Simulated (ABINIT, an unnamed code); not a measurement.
# BaO (Fm-3m): G0W0 with ABINIT, start to end, part 2 of 3

How does a plane-wave GW calculation on BaO (Fm-3m) run from the first input to the gap?

ABINIT 10.8.3; PBE and many-body steps on it, plane waves. Known limits of the many-body steps: not at the basis limit; no spin-orbit coupling.

So far. Step 2 (Ground state): The gap is direct, at (0.500, 0.500, 0.000).

The database entry behind the starting cell differs from later determinations by our own check (about 0.7 % short), so it need not match the best structure at ambient conditions.

## Step 3: Bands along the symmetry lines

Level of this step: DFT, PBE, plane waves, norm-conserving pseudopotentials (ABINIT).

Levels along a band path, at the cheap level, show where the edges lie and whether the meshes to come will hold them.

Contents of run.abi:

```
acell 3*1.0 Angstrom
rprim 
  -0.000000000000 2.750000000000 2.750000000000
  2.750000000000 -0.000000000000 2.750000000000
  2.750000000000 2.750000000000 -0.000000000000
ntypat 2
znucl 56 8
natom 2
typat 1 2
xred 
  0.000000000000 0.000000000000 0.000000000000
  0.500000000000 0.500000000000 0.500000000000
pp_dirpath "pseudos"
pseudos "Ba.upf, O.upf"
ecut 36
iscf -2
irdden 1
kptopt 0
nkpt 50
kpt 
  0.00000000 0.00000000 0.00000000
  0.06250000 0.00000000 0.06250000
  0.12500000 0.00000000 0.12500000
  0.18750000 0.00000000 0.18750000
  0.25000000 0.00000000 0.25000000
  0.31250000 0.00000000 0.31250000
  0.37500000 0.00000000 0.37500000
  0.43750000 0.00000000 0.43750000
  0.50000000 0.00000000 0.50000000
  0.51562500 0.03125000 0.51562500
  0.53125000 0.06250000 0.53125000
  0.54687500 0.09375000 0.54687500
  0.56250000 0.12500000 0.56250000
  0.57812500 0.15625000 0.57812500
  0.59375000 0.18750000 0.59375000
  0.60937500 0.21875000 0.60937500
  0.62500000 0.25000000 0.62500000
  0.37500000 0.37500000 0.75000000
  0.32812500 0.32812500 0.65625000
  0.28125000 0.28125000 0.56250000
  0.23437500 0.23437500 0.46875000
  0.18750000 0.18750000 0.37500000
  0.14062500 0.14062500 0.28125000
  0.09375000 0.09375000 0.18750000
  0.04687500 0.04687500 0.09375000
  0.00000000 0.00000000 0.00000000
  0.06250000 0.06250000 0.06250000
  0.12500000 0.12500000 0.12500000
  0.18750000 0.18750000 0.18750000
  0.25000000 0.25000000 0.25000000
  0.31250000 0.31250000 0.31250000
  0.37500000 0.37500000 0.37500000
  0.43750000 0.43750000 0.43750000
  0.50000000 0.50000000 0.50000000
  0.50000000 0.46875000 0.53125000
  0.50000000 0.43750000 0.56250000
  0.50000000 0.40625000 0.59375000
  0.50000000 0.37500000 0.62500000
  0.50000000 0.34375000 0.65625000
  0.50000000 0.31250000 0.68750000
  0.50000000 0.28125000 0.71875000
  0.50000000 0.25000000 0.75000000
  0.50000000 0.21875000 0.71875000
  0.50000000 0.18750000 0.68750000
  0.50000000 0.15625000 0.65625000
  0.50000000 0.12500000 0.62500000
  0.50000000 0.09375000 0.59375000
  0.50000000 0.06250000 0.56250000
  0.50000000 0.03125000 0.53125000
  0.50000000 0.00000000 0.50000000
istwfk *1
nband 15
nbdbuf 2
tolwfr 1e-08
nstep 40
prtwf 0
prtvol 0
indata_prefix "in"
outdata_prefix "out"
tmpdata_prefix "tmp"
```

The run is started by

```console
$ OMP_NUM_THREADS=1 mpirun -n 8 abinit run.abi > log
```

Numbers of over 12 decimals in the logs are rounded to 6 here.

The log of the run:

```text
.Version 10.8.3 of ABINIT. v10.8.2 released Aug 2026.

 Symmetries : space group Fm -3 m (#225); Bravais cF (face-center cubic)
[... echo of the input left out ...]
== DATASET  1 ==================================================================
-   mpi_nproc: 8, omp_nthreads: 1 (-1 if OMP is not activated)

--- !DatasetInfo
iteration_state: {dtset: 1, }
dimensions: {natom: 2, nkpt: 50, mband: 15, nsppol: 1, nspinor: 1, nspden: 1, mpw: 2922, }
cutoff_energies: {ecut:  36.0, pawecutdg:  -1.0, }
electrons: {nelect:   1.60000000E+01, charge:   0.00000000E+00, occopt:   1.00000000E+00, tsmear:   1.00000000E-02, }

 Real(R)+Recip(G) space primitive vectors, cartesian coordinates (Bohr,Bohr^-1):
 R(1)=  0.0000000  5.1967468  5.1967468  G(1)= -0.0962140  0.0962140  0.0962140
 R(2)=  5.1967468  0.0000000  5.1967468  G(2)=  0.0962140 -0.0962140  0.0962140
 R(3)=  5.1967468  5.1967468  0.0000000  G(3)=  0.0962140  0.0962140 -0.0962140
 Unit cell volume ucvol=  2.8068854E+02 bohr^3
 Angles (23,13,12)=  6.00000000E+01  6.00000000E+01  6.00000000E+01 degrees

 getcut: wavevector=  0.0000  0.0000  0.0000  ngfft=  40  40  40
         ecut(hartree)=     36.000   => boxcut(ratio)=   2.01510

--- Pseudopotential description ------------------------------------------------
- Ba Generated using ONCVPSP code by D. R. Hamann
- 56.00000  10.00000  171031                  znucl, zion, pspdat
12 -101130 2 -1 1958                          pspcod,pspxc,lmax,lloc,mmax
     nproj     2     2     2
  pspatm : epsatm=   26.75150155
         --- l  ekb(1:nproj) -->
             0    6.667868    0.674319
             1    5.008801    0.408242
             2    2.532546    0.415477
 pspatm: atomic psp has been read  and splines computed

- O Generated using ONCVPSP code by D. R. Hamann
-  8.00000   6.00000  171031                  znucl, zion, pspdat
12 -101130 2 -1 936                           pspcod,pspxc,lmax,lloc,mmax
     nproj     2     2     1
  pspatm : epsatm=    6.19545534
         --- l  ekb(1:nproj) -->
[...]
2   -1.331955
 pspatm: atomic psp has been read  and splines computed

--------------------------------------------------------------------------------

================================================================================
 prteigrs : about to open file out_EIG
 Non-SCF case, kpt    1 (  0.00000  0.00000  0.00000), residuals and eigenvalues=
  3.12E-09  7.39E-09  1.46E-09  2.67E-09  2.17E-09  3.38E-09  4.21E-09  9.98E-09
  1.07E-09  4.78E-09  3.44E-09  7.26E-09  2.80E-09  2.11E-09  1.78E-09
 -7.3980E-01 -3.4032E-01 -1.6861E-01 -1.6861E-01 -1.6861E-01  1.9608E-01
  1.9608E-01  1.9608E-01  3.4664E-01  3.8498E-01  3.8498E-01  3.8498E-01
[...]
Non-SCF case, kpt    2 (  0.06250  0.00000  0.06250), residuals and eigenvalues=
  2.95E-09  1.83E-09  4.91E-09  2.98E-09  8.27E-09  3.44E-09  1.90E-09  1.87E-09
[...]
2.94E-09  5.54E-09  4.59E-09  3.88E-09  1.44E-09  1.26E-09  1.38E-09  2.90E-09
  5.30E-09  6.84E-09  8.82E-09  6.75E-09  1.56E-09  3.31E-09  3.21E-09
[...]
Non-SCF case, kpt   49 (  0.50000  0.03125  0.53125), residuals and eigenvalues=
[...]
Non-SCF case, kpt   50 (  0.50000  0.00000  0.50000), residuals and eigenvalues=
[...]
-7.2681E-01 -3.4765E-01 -2.2606E-01 -1.9131E-01 -1.9131E-01  2.0437E-01
  2.0437E-01  2.1221E-01  2.8345E-01  4.3583E-01  5.4353E-01  5.5809E-01
[...]
--- !ResultsGS
iteration_state: {dtset: 1, }
comment   : Summary of ground state results
lattice_vectors:
- [ -0.0000000,   5.1967468,   5.1967468, ]
- [  5.1967468,  -0.0000000,   5.1967468, ]
- [  5.1967468,   5.1967468,  -0.0000000, ]
lattice_lengths: [   7.34931,    7.34931,    7.34931, ]
lattice_angles: [ 60.000,  60.000,  60.000, ] # degrees, (23, 13, 12)
lattice_volume:   2.8068854E+02
convergence: {deltae:  0.000E+00, res2:  0.000E+00, residm:  9.981E-09, diffor:  0.000E+00, }
etotal    :  -4.47291027E+01
entropy   :   0.00000000E+00
fermie    :   2.12211073E-01
cartesian_stress_tensor: null
pressure_GPa: null
xred      :
- [  0.0000E+00,   0.0000E+00,   0.0000E+00, Ba]
- [  5.0000E-01,   5.0000E-01,   5.0000E-01,  O]
cartesian_forces: null
force_length_stats: {min: null, max: null, mean: null, }

 Integrated electronic density in atomic spheres:
 ------------------------------------------------
 Atom  Sphere_radius  Integrated_density
[...]
================================================================================

 ----iterations are completed or convergence reached----

 Mean square residual over all n,k,spin=   44.199E-10; max=  99.812E-10
 reduced coordinates (array xred) for    2 atoms
       0.000000000000      0.000000000000      0.000000000000
       0.500000000000      0.500000000000      0.500000000000

 cartesian coordinates (angstrom) at end:
    1      0.000000     0.000000     0.000000
    2      2.750000     2.750000     2.750000
 length scales=  1.889726125908  1.889726125908  1.889726125908 bohr
              =  1.000000000000  1.000000000000  1.000000000000 angstroms
 prteigrs : about to open file out_EIG
 Eigenvalues (hartree) for nkpt=  50  k points:
 kpt#   1, nband= 15, wtk=  1.00000, kpt=  0.0000  0.0000  0.0000 (reduced coord)
[...]
kpt#   2, nband= 15, wtk=  1.00000, kpt=  0.0625  0.0000  0.0625 (reduced coord)
[...]
kpt#   3, nband= 15, wtk=  1.00000, kpt=  0.1250  0.0000  0.1250 (reduced coord)
[...]
kpt#  49, nband= 15, wtk=  1.00000, kpt=  0.5000  0.0313  0.5313 (reduced coord)
  -0.72680   -0.34797   -0.22577   -0.19169   -0.19055    0.20248    0.20414    0.21202
   0.28536    0.43743    0.54227    0.54454    0.57541    0.59019    0.70604
 kpt#  50, nband= 15, wtk=  1.00000, kpt=  0.5000  0.0000  0.5000 (reduced coord)
  -0.72681   -0.34765   -0.22606   -0.19131   -0.19131    0.20437    0.20437    0.21221
   0.28345    0.43583    0.54353    0.55809    0.57537    0.57537    0.71422

== END DATASET(S) ==============================================================
================================================================================

 -outvars: echo values of variables after computation  --------
            nband          15
             nkpt          50
          spgroup         225
 [... the other variables as echoed above ...]

 Calculation completed.
```

This step gave:

* gap: 1.939 eV
* k of the valence top: 0.5, 0, 0.5
* k of the conduction bottom: 0.5, 0, 0.5
* least direct gap: 1.939 eV

The gap is 1.939 eV, as in the run before at this level.

The electronic bands at the labelled points (eV, zero at the top of the highest filled band; v1 is the highest filled band, c1 the lowest empty one):

```csv
point,v4,v3,v2,v1,c1,c2,c3,c4
Γ,-10.36,-0.44,-0.44,-0.44,3.66,4.70,4.70,4.70
halfway,-10.65,-1.42,-0.41,-0.41,2.95,5.34,6.95,6.95
X,-10.98,-0.21,-0.21,0.00,1.94,6.08,9.02,9.41
halfway,-10.93,-0.46,-0.39,-0.04,2.34,6.41,7.98,9.22
U,-10.81,-0.99,-0.81,-0.16,3.39,6.59,7.12,8.67
jump to K,-10.81,-0.99,-0.81,-0.16,3.39,6.59,7.12,8.67
halfway,-10.40,-1.62,-1.36,-0.49,4.32,5.71,5.83,6.90
Γ,-10.36,-0.44,-0.44,-0.44,3.66,4.70,4.70,4.70
halfway,-10.43,-1.38,-1.06,-1.06,4.45,5.78,5.78,5.91
L,-10.49,-2.06,-1.57,-1.57,4.96,7.24,7.24,8.19
halfway,-10.47,-1.61,-0.98,-0.92,4.86,5.46,7.93,7.99
W,-10.43,-1.42,-0.22,-0.22,4.60,4.60,6.96,9.90
halfway,-10.71,-0.85,-0.27,-0.08,2.71,6.58,7.07,9.42
X,-10.98,-0.21,-0.21,0.00,1.94,6.08,9.02,9.41
```

The electronic bands as a text plot (rows in eV, shown from -8.0 to 7.0 only):

```
    6.7 |+    ++       ++++   +++     ++     +++  +++     +++++
    6.1 |    +  +++++++       +++++         +++      +      +  ++
    5.5 |  ++ ++           +++  +++++      +          +    +
    4.8 |++  +              ++++   +++++++++ ++++++++++++++
    4.2 | +++              +    ++++++   ++++              +
    3.6 |++  +            +           +++                   +
    3.0 |     ++         +                                   +
    2.3 |       +++   +++                                     ++
    1.7 |          +++                                          +
    1.1 |
    0.4 |
   -0.2 |***********************   *****                *********
   -0.8 | ***   ***     ***     ******  *****         **     **
   -1.4 |    ***           ********         *****************
   -2.1 |                                      ******
   -2.7 |
   -3.3 |
   -3.9 |
   -4.6 |
   -5.2 |
   -5.8 |
   -6.4 |
   -7.1 |
   -7.7 |
         Γ           X  U|K            Γ         L        W     X
```

## Step 4: Empty states on the mesh, 6×6×6 mesh, 128 bands

The sums over transitions need many empty states on a uniform mesh; this step solves for them.

Contents of run.abi:

```
acell 3*1.0 Angstrom
rprim 
  -0.000000000000 2.750000000000 2.750000000000
  2.750000000000 -0.000000000000 2.750000000000
  2.750000000000 2.750000000000 -0.000000000000
ntypat 2
znucl 56 8
natom 2
typat 1 2
xred 
  0.000000000000 0.000000000000 0.000000000000
  0.500000000000 0.500000000000 0.500000000000
pp_dirpath "pseudos"
pseudos "Ba.upf, O.upf"
ecut 36
ngkpt 6 6 6
nshiftk 1
shiftk 0 0 0
kptopt 1
chksymbreak 0
irdden 1
istwfk *1
nband 128
prtvol 0
optdriver 6
gwr_task "HDIAGO"
paral_kgb 0
occopt 1
indata_prefix "in"
outdata_prefix "out"
tmpdata_prefix "tmp"
```

The log of the run:

```text
[banner, memory and clock lines left out]
.Version 10.8.3 of ABINIT. v10.8.2 released Aug 2026.

 Symmetries : space group Fm -3 m (#225); Bravais cF (face-center cubic)
[... echo of the input left out ...]
== DATASET  1 ==================================================================
-   mpi_nproc: 8, omp_nthreads: 1 (-1 if OMP is not activated)

--- !DatasetInfo
iteration_state: {dtset: 1, }
dimensions: {natom: 2, nkpt: 16, mband: 128, nsppol: 1, nspinor: 1, nspden: 1, mpw: 2914, }
cutoff_energies: {ecut:  36.0, pawecutdg:  -1.0, }
electrons: {nelect:   1.60000000E+01, charge:   0.00000000E+00, occopt:   1.00000000E+00, tsmear:   1.00000000E-02, }

.Using double precision arithmetic; gwpc =  8

- Reading GS density from: in_DEN

--- Pseudopotential description ------------------------------------------------
- Ba Generated using ONCVPSP code by D. R. Hamann
- 56.00000  10.00000  171031                  znucl, zion, pspdat
12 -101130 2 -1 1958                          pspcod,pspxc,lmax,lloc,mmax
     nproj     2     2     2
  pspatm : epsatm=   26.75150155
         --- l  ekb(1:nproj) -->
             0    6.667868    0.674319
             1    5.008801    0.408242
             2    2.532546    0.415477
 pspatm: atomic psp has been read  and splines computed

- O Generated using ONCVPSP code by D. R. Hamann
-  8.00000   6.00000  171031                  znucl, zion, pspdat
12 -101130 2 -1 936                           pspcod,pspxc,lmax,lloc,mmax
     nproj     2     2     1
  pspatm : epsatm=    6.19545534
         --- l  ekb(1:nproj) -->
             0    6.056735    0.824024
             1   -4.717130   -1.149271
             2   -1.331955
 pspatm: atomic psp has been read  and splines computed

   5.27151310E+02                                ecore*ucvol(ha*bohr**3)

 Total charge density [el/Bohr^3]
)     Maximum=    9.1694E-01  at reduced coord.    0.4500    0.5500    0.5500
)     Minimum=    4.0572E-04  at reduced coord.    0.0000    0.0000    0.0000
   Integrated=    1.6000E+01

 === KS gaps after direct diagonalization ===
 Direct band gap semiconductor
 Fundamental gap:     1.938 (eV)
   VBM:     5.775 (eV) at k: [ 5.0000E-01,  5.0000E-01,  0.0000E+00]
   CBM:     7.713 (eV) at k: [ 5.0000E-01,  5.0000E-01,  0.0000E+00]
 Direct gap:         1.938 (eV) at k: [ 5.0000E-01,  5.0000E-01,  0.0000E+00]

== END DATASET(S) ==============================================================

 -outvars: echo values of variables after computation  --------
           etotal      0.0000000000E+00
            nband         128
             nkpt          16
          spgroup         225
 [... the other variables as echoed above ...]

 Calculation completed.
```

This step gave:

- gap: 1.938 eV
- k of the valence top: 0.5, 0.5, 0
- k of the conduction bottom: 0.5, 0.5, 0
- least direct gap: 1.938 eV
- k points computed: 16
- lowest point of the top converged band, above the valence top: 100.9182 eV

On this mesh the gap is 1.938 eV.

## Step 5: Screening, 6×6×6 mesh, 120 bands, screening to 179.6 eV

The RPA dielectric matrix is built and inverted for each q.

This step: RPA screening on PBE, plane waves, norm-conserving pseudopotentials.

run.abi, as its differences from that of step 4:

```diff
@@ -20,10 +20,11 @@
 chksymbreak 0
-irdden 1
 istwfk *1
-nband 128
-prtvol 0
-optdriver 6
-gwr_task "HDIAGO"
-paral_kgb 0
 occopt 1
+irdwfk 1
+optdriver 3
+nband 120
+ecuteps 6.6
+inclvkb 2
+awtr 1
+symchi 1
 indata_prefix "in"
```

The log of the run:

```text
.Version 10.8.3 of ABINIT. v10.8.2 released Aug 2026.

 Symmetries : space group Fm -3 m (#225); Bravais cF (face-center cubic)
[... echo of the input left out ...]
== DATASET  1 ==================================================================
-   mpi_nproc: 8, omp_nthreads: 1 (-1 if OMP is not activated)

--- !DatasetInfo
iteration_state: {dtset: 1, }
dimensions: {natom: 2, nkpt: 16, mband: 120, nsppol: 1, nspinor: 1, nspden: 1, mpw: 2914, }
cutoff_energies: {ecut:  36.0, pawecutdg:  -1.0, }
electrons: {nelect:   1.60000000E+01, charge:   0.00000000E+00, occopt:   1.00000000E+00, tsmear:   1.00000000E-02, }

 SCREENING: Calculation of the susceptibility and dielectric matrices

 Based on a program developped by R.W. Godby, V. Olevano, G. Onida, and L. Reining.
 Incorporated in ABINIT by V. Olevano, G.-M. Rignanese, and M. Torrent.
.Using double precision arithmetic ; gwpc =  8

[... cell and pseudopotentials left out ...]
--------------------------------------------------------------------------------

 ==== K-mesh for the wavefunctions ====
 Number of points in the irreducible wedge :    16
[... list of points left out ...]
 Together with 48 symmetry operations and time-reversal symmetry
 yields   216 points in the full Brillouin Zone.

 ==== Q-mesh for the screening function ====
 Number of points in the irreducible wedge :    16
[... list of points left out ...]
 Together with 48 symmetry operations and time-reversal symmetry
 yields   216 points in the full Brillouin Zone.

 setmesh: FFT mesh size selected  =    30x   30x   30
          total number of points  =        27000

 vcoul_init : cutoff-mode = AUXILIARY_FUNCTION
 q-points for optical limit:   1
     1)      0.000010    0.000020    0.000030

- screening: taking advantage of time-reversal symmetry
- Maximum band index for partially occupied states nbvw = 8
- Remaining bands to be divided among processors   nbcw = 112
- Number of bands treated by each node ~14

 Number of electrons calculated from density =   16.0000; Expected =   16.0000
 average of density, n =  0.057003
 r_s =    1.6119
 omega_plasma =   23.0305 [eV]

 calculating chi0 at frequencies [eV] :
  1    0.000000E+00    0.000000E+00
  2    0.000000E+00    2.303049E+01

--------------------------------------------------------------------------------
  q-point number  1        q = ( 0.000000, 0.000000, 0.000000) [r.l.u.]
--------------------------------------------------------------------------------
[... chi0 elements left out ...]
 For q-point:  0.000010 0.000020 0.000030
  dielectric constant =   4.0145
  dielectric constant without local fields =   4.4929

  Average fulfillment of the sum rule on Im[epsilon] for q-point    1 :     84.74  [%]
[... wings left out ...]
  q-point number  2        q = ( 0.166667, 0.000000, 0.000000) [r.l.u.]
--------------------------------------------------------------------------------
[... chi0 elements left out ...]
  Average fulfillment of the sum rule on Im[epsilon] for q-point    2 :     97.61  [%]

 [... 14 further q-points ...]
```

This step gave:

* ε∞ with local fields, on this mesh, along the program's q direction: 4.014
* the same without local fields: 4.493
* plasma frequency: 23.03 eV
* plane waves in the screening matrix: 259

Local fields lower ε∞ by 11 %.

(Part 2 of 3 ends here.)

[Paths, hosts, dates, memory and timing lines, banners, echoed tables and standing remarks are left out of the program output.]

[Logs are printed without paths, hosts, clocks, repeated set-up lines and the standing remarks that a program may print on its own settings, such as how far it seeks lower states.]

[Runs of the session that timed out or met a known fault of the program may be left out.]

[Hosts, paths, dates, database ids (printed as entryN), source tags and the programs' standing remarks are cut or masked in the printed files.]

[G0W0 gaps are taken among the corrected bands and points alone; a level outside them can change the order at an edge.]

[Where the unnamed code stands beside ABINIT at settings called matched, ABINIT's density can come from a denser mesh and the files from another edition; pairs whose starting gaps differed by over 0.03 eV were left out, so agreement reads better than it is.]
